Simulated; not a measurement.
# CdS (Greenockite) under biaxial strain, [001] free

How do the gap, the valleys and the masses of CdS (Greenockite) change in a film strained to its substrate, grown along [001]? The cell was relaxed beforehand at this level; its volume lies 1.2 % over that of the starting entry.

Program: an electronic-structure code. Level of theory: DFT r2SCAN, scalar-relativistic, plane waves, PAW; PAW set soft_1. Results are calculated unless marked as measured.

The database entry behind the starting cell differs from later determinations by our own check (about 0.35 % long), so it need not match the best structure at ambient conditions.

## (1) The starting structure

It takes space group P6_3mc (No. 186, hexagonal). The conventional cell has a = 4.165 Å, b = 4.165 Å, c = 6.767 Å, α = 90.00°, β = 90.00°, γ = 120.00°. Nearest to Cd lie 4 S at 2.54 to 2.55 Å. Nearest to S lie 4 Cd at 2.54 to 2.55 Å. Farther neighbours and most contacts between anions are not listed.

## (2) Tighter thresholds

The runs that follow take small differences, which need a base closer to rest than an ordinary relaxation gives.

File input.yaml:

```yaml
crystal:
  lattice:
    - [4.1649802119, 0.0, 0.0]
    - [-2.0824901059, 3.6069786698, 0.0]
    - [0.0, 0.0, 6.7671194311]
  atoms:
    - { symbol: Cd, position: [0.3333333333, 0.6666666667, -0.0009648014] }
    - { symbol: Cd, position: [0.6666666667, 0.3333333333, 0.4990351986] }
    - { symbol: S, position: [0.3333333333, 0.6666666667, 0.3759648014] }
    - { symbol: S, position: [0.6666666667, 0.3333333333, 0.8759648014] }
kpoints:
  mp_grid: { grid: [6, 6, 4] }
hamiltonian:
  xc: r2scan
  pseudopotentials: { kind: paw, paw: { folder: soft_1 } }
scf:
  occupations: { method: fixed }
output:
  forces: true
  stress: true
  eigenvalues: true
relax:
  adjacent_minimum: "off"
  f_tol: 0.001
  max_steps: 60
  cell: { stress_tol: 0.01 }
```

Run with:

```sh
$ dft run input.yaml --threads 4 --pin off --max-ram 9216MiB --backend cpu --events-out ev --progress --plain --runs-dir out
```

Numbers of over 12 decimals in the logs are rounded to 6 here.

Log:

```text
Engine: dft, aarch64-unknown-linux-gnu
Pseudopotentials: kind: paw
Pseudopotential: Cd, paw, valence charge 20, recommended cutoff 500 eV (meta_gga), soft_1/Cd.paw
Pseudopotential: S, paw, valence charge 6, recommended cutoff 500 eV (meta_gga), soft_1/S.paw
Functional definition: r2SCAN
  parameter k0 = 0.174
  parameter k1 = 0.065
  parameter a1 = 4.9479
[...]
cell:  # Å, volume = 101.6624 Å³
    - [4.164980, -2.8867569893866707e-11, 0.0]
    - [-2.082490, 3.606979, 0.0]
    - [0.0, 0.0, 6.7671194311]
  atoms:
    - { symbol: Cd, position: [0.333333, 0.666667, -0.0009648014] }
    - { symbol: Cd, position: [0.666667, 0.333333, 0.4990351986] }
    - { symbol: S, position: [0.333333, 0.666667, 0.3759648014] }
    - { symbol: S, position: [0.666667, 0.333333, 0.8759648014] }
[key lines of the parts left out:]
SCF converged after 7 iterations
Free energy (F): -18351.349395 eV
Fermi energy:    6.304320 eV
P = ⅓ Tr σ = 0.0011 GPa (0.011 kbar)
```

Wall time 11 s (4 threads of Arm Neoverse V1, shared host); peak memory 0.56 GiB; 41 s of CPU time.

Little changed from the start: no atom moved by 0.005 Å and no cell edge by 0.1 %.

Numbers from this step:

```
free energy                         : -18351.3494 eV
pressure                            : 0.001117 GPa
energy per atom                     : -4587.8373 eV
volume per atom                     : 25.42 Å³/atom
VBM k                               : 0, 0, 0
CBM k                               : 0, 0, 0
gap on the ground-state mesh        : 1.627 eV
direct gap on the ground-state mesh : 1.627 eV
```

## (3) Cell, strain +0 %

The atoms that the input leaves free are moved downhill until their forces fall under the threshold; the cell stays fixed.

The unstrained member of the series.

input.yaml, as its differences from that of step 2:

```diff
@@ -16,3 +16,3 @@
 scf:
-  occupations: { method: fixed }
+  occupations: { method: gaussian, width: 0.02 }
 output:
@@ -25,2 +25 @@
   max_steps: 60
-  cell: { stress_tol: 0.01 }
```

Log:

```text
[...]
--- Relaxed structure (2 steps of the walk, 2 accepted, 0 SCFs on fresh bases) ---
  F+E_penalty+E_count = -18351.34939535 eV   max|allowed force component| = 1.402e-4 eV/Å
  atoms:
    - { symbol: Cd, position: [0.333333, 0.666667, -0.0009648014] }
    - { symbol: Cd, position: [0.666667, 0.333333, 0.4990351986] }
    - { symbol: S, position: [0.333333, 0.666667, 0.3759648014] }
    - { symbol: S, position: [0.666667, 0.333333, 0.8759648014] }
[key lines of the parts left out:]
SCF converged after 2 iterations
Free energy (F): -18351.349395 eV
Fermi energy:    7.117837 eV
P = ⅓ Tr σ = 0.0011 GPa (0.011 kbar)
```

The job ended after 12 s (4 threads; peak memory 0.57 GiB).

Hardly anything moved in the relaxation; the energy changed by under 0.2 meV an atom.

The pressure is 0.00 GPa.

## (4) Band edges, strain +0 %

The curvature is taken from levels at small steps around each extremum, in 13 directions and at two step lengths.

input.yaml, the sections that differ from step 3:

```yaml
scf:
  occupations: { method: gaussian, width: 0.01 }
  n_extra_bands: 10
output:
  eigenvalues: true
  eigenstates:
    kpoints:
      - [0.0, 0.0, 0.0]
      - [0.005303018, -0.002651509, 0.0]
      - [0.0, 0.004592548, 0.0]
      - [0.0, 0.0, 0.008616164]
      - [0.0037498, 0.001372522, 0.0]
      - [0.0037498, -0.005122322, 0.0]
      - [0.0037498, -0.0018749, 0.006092548]
      - [0.0037498, -0.0018749, -0.006092548]
      [... 98 more points cut here ...]
checkpoint:
  read: start.run
  write: ck
  compress: false
  write_wavefunctions: false
  write_every: 100000
# crystal, kpoints, hamiltonian: as in step 3
# relax: removed
```

Log:

```text
[...]
Crystal: 4 atoms, lattice volume = 101.662 Å³
Basis set: ecut = 500 eV, 2575 PW (Γ), exchange–correlation on 128×128×200 points (64 copies of the dense FFT grid, shifted against one another)
Bands: 36, of which v1, the nominal top of the filled ones, is band 26 counted from 1 (25 counted from 0)
Symmetry: 12 space group operations
[...]
k-points: 21 of 144 (time reversal used)
[...]
--- Band table (eV; the first three rows and the last of 21) ---
  k-point 0: bands = [... 22 lower, 5.5637, 6.2654, 6.3043, 6.3043, 7.9312, 9.5250, 13.2780, 13.2780, ... 6 higher]
  k-point 1: bands = [... 22 lower, 5.6666, 5.6666, 6.1899, 6.1899, 8.7673, 9.6007, 13.0880, 13.3387, ... 6 higher]
  k-point 2: bands = [... 22 lower, 5.9225, 5.9225, 5.9225, 5.9225, 9.5663, 9.5663, 12.8996, 12.8996, ... 6 higher]
  k-point 20: bands = [... 22 lower, 3.9101, 3.9101, 5.2116, 5.2116, 11.1512, 11.1512, 12.7144, 12.7144, ... 6 higher]
[key lines of the parts left out:]
SCF converged after 3 iterations
Free energy (F): -18351.349395 eV
Fermi energy:    7.117774 eV
```

The job ended after 19 s (4 threads; peak memory 0.66 GiB).

Principal masses from central differences at 0.008 and 0.03 1/Å; none where several bands meet, where no mass tensor could be fitted or where the gap at the point is too small for a parabola. Band extrema:

| band | point | k1 | k2 | k3 | valleys in the zone | degeneracy | E - E_VBM (eV) | direct gap there (eV) | m1 (m_e) | m2 (m_e) | m3 (m_e) | DOS mass of one valley (m_e) | conductivity mass (m_e) | non-parabolicity (1/eV) |
| --- | --- | --- | --- | --- | --- | --- | --- | --- | --- | --- | --- | --- | --- | --- |
| conduction | Γ | 0 | 0 | 0 | 1 | 1 | 1.627 | 1.627 | 0.149 | 0.16 | 0.16 | 0.156 | 0.156 | - |
| valence | Γ | 0 | 0 | 0 | 1 | 2 | 0 | 1.627 | - | - | - | - | - | - |

The gap is 1.627 eV.

## (5) Cell, strain -0.5 %

The strain in the plane is imposed. The free axis is adjusted in a few runs until its stress vanishes, with the ions relaxed where symmetry leaves them free; the last run is shown.

The cell differs from the one that the last finished run ended in (a 4.165 → 4.144 Å, b 4.165 → 4.144 Å, c 6.767 → 6.800 Å).

File input.yaml:

```yaml
crystal:
  lattice:
    - [4.1441553109, 0.0, 0.0]
    - [-2.0720776554, 3.5889437764, 0.0]
    - [0.0, 0.0, 6.7997067932]
  atoms:
    - { symbol: Cd, position: [0.3333333333, 0.6666666667, -0.0009648014] }
    - { symbol: Cd, position: [0.6666666667, 0.3333333333, 0.4990351986] }
    - { symbol: S, position: [0.3333333333, 0.6666666667, 0.3759648014] }
    - { symbol: S, position: [0.6666666667, 0.3333333333, 0.8759648014] }
kpoints:
  mp_grid: { grid: [6, 6, 4] }
hamiltonian:
  xc: r2scan
  pseudopotentials: { kind: paw, paw: { folder: soft_1 } }
scf:
  occupations: { method: gaussian, width: 0.02 }
output:
  forces: true
  stress: true
  eigenvalues: true
relax:
  adjacent_minimum: "off"
  f_tol: 0.001
  max_steps: 60
```

Log:

```text
[...]
Crystal: 4 atoms, lattice volume = 101.133 Å³
Basis set: ecut = 500 eV, 2551 PW (Γ), exchange–correlation on 128×128×200 points (64 copies of the dense FFT grid, shifted against one another)
Bands: 32, of which v1, the nominal top of the filled ones, is band 26 counted from 1 (25 counted from 0)
Symmetry: 12 space group operations
[...]
--- Relaxed structure (4 steps of the walk, 4 accepted, 0 SCFs on fresh bases) ---
  F+E_penalty+E_count = -18351.34786621 eV   max|allowed force component| = 6.939e-4 eV/Å
  atoms:
    - { symbol: Cd, position: [0.333333, 0.666667, 0.000198317] }
    - { symbol: Cd, position: [0.666667, 0.333333, 0.500198] }
    - { symbol: S, position: [0.333333, 0.666667, 0.374802] }
    - { symbol: S, position: [0.666667, 0.333333, 0.874802] }
[key lines of the parts left out:]
SCF converged after 2 iterations
Free energy (F): -18351.347866 eV
Fermi energy:    7.198778 eV
P = ⅓ Tr σ = 0.3129 GPa (3.129 kbar)
```

The job ended after 17 s (4 threads; peak memory 0.57 GiB).

Relaxation path:

| step | energy less that of the first step (eV) | largest force component (eV/Å) |
| --- | --- | --- |
| 1 | 0.0000 | 0.0710 |
| 2 | -0.0010 | 0.0279 |
| 3 | -0.0011 | 0.0007 |
| 4 | -0.0011 | 0.0007 |

The run keeps the 12 symmetry operations that it works with, so distortions that break them were not tested.

The relaxed structure:

```xyz
4
Lattice="4.1442 0.0000 0.0000 -2.0721 3.5889 0.0000 0.0000 0.0000 6.7997" Properties=species:S:1:pos:R:3 pbc="T T T"
Cd    0.0000    2.3926    0.0013
Cd    2.0721    1.1963    3.4012
S     0.0000    2.3926    2.5485
S     2.0721    1.1963    5.9484
```

With a free strain of +0.48 %, built into this cell, the stress on the free axis is gone.

## (6) Band edges, strain -0.5 %

File input.yaml:

```yaml
crystal:
  lattice:
    - [4.1441553109, 0.0, 0.0]
    - [-2.0720776554, 3.5889437764, 0.0]
    - [0.0, 0.0, 6.7997067932]
  atoms:
    - { symbol: Cd, position: [0.3333333333, 0.6666666667, 0.0001983171] }
    - { symbol: Cd, position: [0.6666666667, 0.3333333333, 0.5001983171] }
    - { symbol: S, position: [0.3333333333, 0.6666666667, 0.3748016829] }
    - { symbol: S, position: [0.6666666667, 0.3333333333, 0.8748016829] }
kpoints:
  mp_grid: { grid: [6, 6, 4] }
hamiltonian:
  xc: r2scan
  pseudopotentials: { kind: paw, paw: { folder: soft_1 } }
scf:
  occupations: { method: gaussian, width: 0.01 }
  n_extra_bands: 10
output:
  eigenvalues: true
  eigenstates:
    kpoints:
      - [0.0, 0.0, 0.0]
      - [0.005276502, -0.002638251, 0.0]
      - [0.0, 0.004569585, 0.0]
      - [0.0, 0.0, 0.008657656]
      - [0.003731051, 0.001365659, 0.0]
      - [0.003731051, -0.00509671, 0.0]
      - [0.003731051, -0.001865525, 0.006121887]
      - [0.003731051, -0.001865525, -0.006121887]
      [... 98 more points cut here ...]
checkpoint:
  read: start.run
  write: ck
  compress: false
  write_wavefunctions: false
  write_every: 100000
```

Log:

```text
[...]
Crystal: 4 atoms, lattice volume = 101.133 Å³
Basis set: ecut = 500 eV, 2551 PW (Γ), exchange–correlation on 128×128×200 points (64 copies of the dense FFT grid, shifted against one another)
Bands: 36, of which v1, the nominal top of the filled ones, is band 26 counted from 1 (25 counted from 0)
Symmetry: 12 space group operations
[...]
k-points: 21 of 144 (time reversal used)
[...]
--- Band table (eV; the first three rows and the last of 21) ---
  k-point 0: bands = [... 22 lower, 5.6506, 6.3162, 6.3888, 6.3888, 8.0086, 9.6775, 13.3947, 13.3947, ... 6 higher]
  k-point 1: bands = [... 22 lower, 5.7530, 5.7530, 6.2744, 6.2744, 8.8496, 9.7412, 13.1112, 13.4586, ... 6 higher]
  k-point 2: bands = [... 22 lower, 6.0077, 6.0077, 6.0077, 6.0077, 9.6727, 9.6727, 12.9533, 12.9533, ... 6 higher]
  k-point 20: bands = [... 22 lower, 3.9705, 3.9705, 5.2391, 5.2391, 11.1912, 11.1912, 12.7462, 12.7462, ... 6 higher]
[key lines of the parts left out:]
SCF converged after 3 iterations
Free energy (F): -18351.347866 eV
Fermi energy:    7.198713 eV
```

The job ended after 18 s (4 threads; peak memory 0.66 GiB).

Principal masses from central differences at 0.008 and 0.03 1/Å; none where several bands meet, where no mass tensor could be fitted or where the gap at the point is too small for a parabola. Band extrema:

| band | point | k1 | k2 | k3 | valleys in the zone | degeneracy | E - E_VBM (eV) | direct gap there (eV) | m1 (m_e) | m2 (m_e) | m3 (m_e) | DOS mass of one valley (m_e) | conductivity mass (m_e) | non-parabolicity (1/eV) |
| --- | --- | --- | --- | --- | --- | --- | --- | --- | --- | --- | --- | --- | --- | --- |
| conduction | Γ | 0 | 0 | 0 | 1 | 1 | 1.62 | 1.62 | 0.147 | 0.161 | 0.161 | 0.156 | 0.156 | - |
| valence | Γ | 0 | 0 | 0 | 1 | 2 | 0 | 1.62 | - | - | - | - | - | - |

The gap is 1.620 eV, -7 meV against the first member of the series.

## (7) Cell, strain +0.5 %

The cell differs from the one that the last finished run ended in (a 4.144 → 4.186 Å, b 4.144 → 4.186 Å, c 6.800 → 6.735 Å).

File input.yaml:

```yaml
crystal:
  lattice:
    - [4.185805113, 0.0, 0.0]
    - [-2.0929025565, 3.6250135631, 0.0]
    - [0.0, 0.0, 6.734532069]
  atoms:
    - { symbol: Cd, position: [0.3333333333, 0.6666666667, -0.0009648014] }
    - { symbol: Cd, position: [0.6666666667, 0.3333333333, 0.4990351986] }
    - { symbol: S, position: [0.3333333333, 0.6666666667, 0.3759648014] }
    - { symbol: S, position: [0.6666666667, 0.3333333333, 0.8759648014] }
kpoints:
  mp_grid: { grid: [6, 6, 4] }
hamiltonian:
  xc: r2scan
  pseudopotentials: { kind: paw, paw: { folder: soft_1 } }
scf:
  occupations: { method: gaussian, width: 0.02 }
output:
  forces: true
  stress: true
  eigenvalues: true
relax:
  adjacent_minimum: "off"
  f_tol: 0.001
  max_steps: 60
```

Log:

```text
[...]
Crystal: 4 atoms, lattice volume = 102.187 Å³
Basis set: ecut = 500 eV, 2623 PW (Γ), exchange–correlation on 128×128×200 points (64 copies of the dense FFT grid, shifted against one another)
Bands: 32, of which v1, the nominal top of the filled ones, is band 26 counted from 1 (25 counted from 0)
Symmetry: 12 space group operations
[...]
--- Relaxed structure (4 steps of the walk, 4 accepted, 0 SCFs on fresh bases) ---
  F+E_penalty+E_count = -18351.34793020 eV   max|allowed force component| = 6.931e-4 eV/Å
  atoms:
    - { symbol: Cd, position: [0.333333, 0.666667, -0.00210985] }
    - { symbol: Cd, position: [0.666667, 0.333333, 0.497890] }
    - { symbol: S, position: [0.333333, 0.666667, 0.377110] }
    - { symbol: S, position: [0.666667, 0.333333, 0.877110] }
[key lines of the parts left out:]
SCF converged after 2 iterations
Free energy (F): -18351.347930 eV
Fermi energy:    7.037567 eV
P = ⅓ Tr σ = -0.3074 GPa (-3.074 kbar)
```

Wall time 18 s (4 threads); peak memory 0.57 GiB; 66 s of CPU time.

Relaxation path:

| step | energy less that of the first step (eV) | largest force component (eV/Å) |
| --- | --- | --- |
| 1 | 0.0000 | 0.0720 |
| 2 | -0.0009 | 0.0276 |
| 3 | -0.0011 | 0.0007 |
| 4 | -0.0011 | 0.0007 |

The run keeps the 12 symmetry operations that it works with, so distortions that break them were not tested.

The relaxed structure:

```xyz
4
Lattice="4.1858 0.0000 0.0000 -2.0929 3.6250 0.0000 0.0000 0.0000 6.7345" Properties=species:S:1:pos:R:3 pbc="T T T"
Cd    0.0000    2.4167   -0.0142
Cd    2.0929    1.2083    3.3531
S     0.0000    2.4167    2.5397
S     2.0929    1.2083    5.9069
```

With a free strain of -0.48 %, built into this cell, the stress on the free axis is gone.

## (8) Band edges, strain +0.5 %

File input.yaml:

```yaml
crystal:
  lattice:
    - [4.185805113, 0.0, 0.0]
    - [-2.0929025565, 3.6250135631, 0.0]
    - [0.0, 0.0, 6.734532069]
  atoms:
    - { symbol: Cd, position: [0.3333333333, 0.6666666667, -0.0021098508] }
    - { symbol: Cd, position: [0.6666666667, 0.3333333333, 0.4978901492] }
    - { symbol: S, position: [0.3333333333, 0.6666666667, 0.3771098508] }
    - { symbol: S, position: [0.6666666667, 0.3333333333, 0.8771098508] }
kpoints:
  mp_grid: { grid: [6, 6, 4] }
hamiltonian:
  xc: r2scan
  pseudopotentials: { kind: paw, paw: { folder: soft_1 } }
scf:
  occupations: { method: gaussian, width: 0.01 }
  n_extra_bands: 10
output:
  eigenvalues: true
  eigenstates:
    kpoints:
      - [0.0, 0.0, 0.0]
      - [0.005329533, -0.002664766, 0.0]
      - [0.0, 0.004615511, 0.0]
      - [0.0, 0.0, 0.008574673]
      - [0.003768549, 0.001379385, 0.0]
      - [0.003768549, -0.005147933, 0.0]
      - [0.003768549, -0.001884274, 0.006063209]
      - [0.003768549, -0.001884274, -0.006063209]
      [... 98 more points cut here ...]
checkpoint:
  read: start.run
  write: ck
  compress: false
  write_wavefunctions: false
  write_every: 100000
```

Log:

```text
[...]
Crystal: 4 atoms, lattice volume = 102.187 Å³
Basis set: ecut = 500 eV, 2623 PW (Γ), exchange–correlation on 128×128×200 points (64 copies of the dense FFT grid, shifted against one another)
Bands: 36, of which v1, the nominal top of the filled ones, is band 26 counted from 1 (25 counted from 0)
Symmetry: 12 space group operations
[...]
k-points: 21 of 144 (time reversal used)
[...]
--- Band table (eV; the first three rows and the last of 21) ---
  k-point 0: bands = [... 22 lower, 5.4783, 6.2138, 6.2219, 6.2219, 7.8531, 9.3753, 13.1643, 13.1643, ... 6 higher]
  k-point 1: bands = [... 22 lower, 5.5819, 5.5819, 6.1073, 6.1073, 8.6859, 9.4630, 13.0684, 13.2217, ... 6 higher]
  k-point 2: bands = [... 22 lower, 5.8391, 5.8391, 5.8391, 5.8391, 9.4623, 9.4623, 12.8475, 12.8475, ... 6 higher]
  k-point 20: bands = [... 22 lower, 3.8522, 3.8522, 5.1859, 5.1859, 11.1119, 11.1119, 12.6816, 12.6816, ... 6 higher]
[key lines of the parts left out:]
SCF converged after 3 iterations
Free energy (F): -18351.347930 eV
Fermi energy:    7.037502 eV
```

Elapsed: 18 s, on 4 threads; peak memory 0.66 GiB; 71 s of CPU time.

Principal masses from central differences at 0.008 and 0.03 1/Å; none where several bands meet, where no mass tensor could be fitted or where the gap at the point is too small for a parabola. Band extrema:

| band | point | k1 | k2 | k3 | valleys in the zone | degeneracy | E - E_VBM (eV) | direct gap there (eV) | m1 (m_e) | m2 (m_e) | m3 (m_e) | DOS mass of one valley (m_e) | conductivity mass (m_e) | non-parabolicity (1/eV) |
| --- | --- | --- | --- | --- | --- | --- | --- | --- | --- | --- | --- | --- | --- | --- |
| conduction | Γ | 0 | 0 | 0 | 1 | 1 | 1.631 | 1.631 | 0.15 | 0.158 | 0.158 | 0.155 | 0.155 | - |
| valence | Γ | 0 | 0 | 0 | 1 | 2 | 0 | 1.631 | - | - | - | - | - | - |

The gap is 1.631 eV, +4 meV against the first member of the series.

(Part 1 of 3 ends here.)

[Launcher and loader lines and one remark on files are left out of these logs.]

[Logs are printed without paths, hosts, clocks, repeated set-up lines and the standing remarks that a program may print on its own settings, such as how far it seeks lower states.]

[Hosts, paths, dates, database ids (printed as entryN), source tags and the programs' standing remarks are cut or masked in the printed files.]
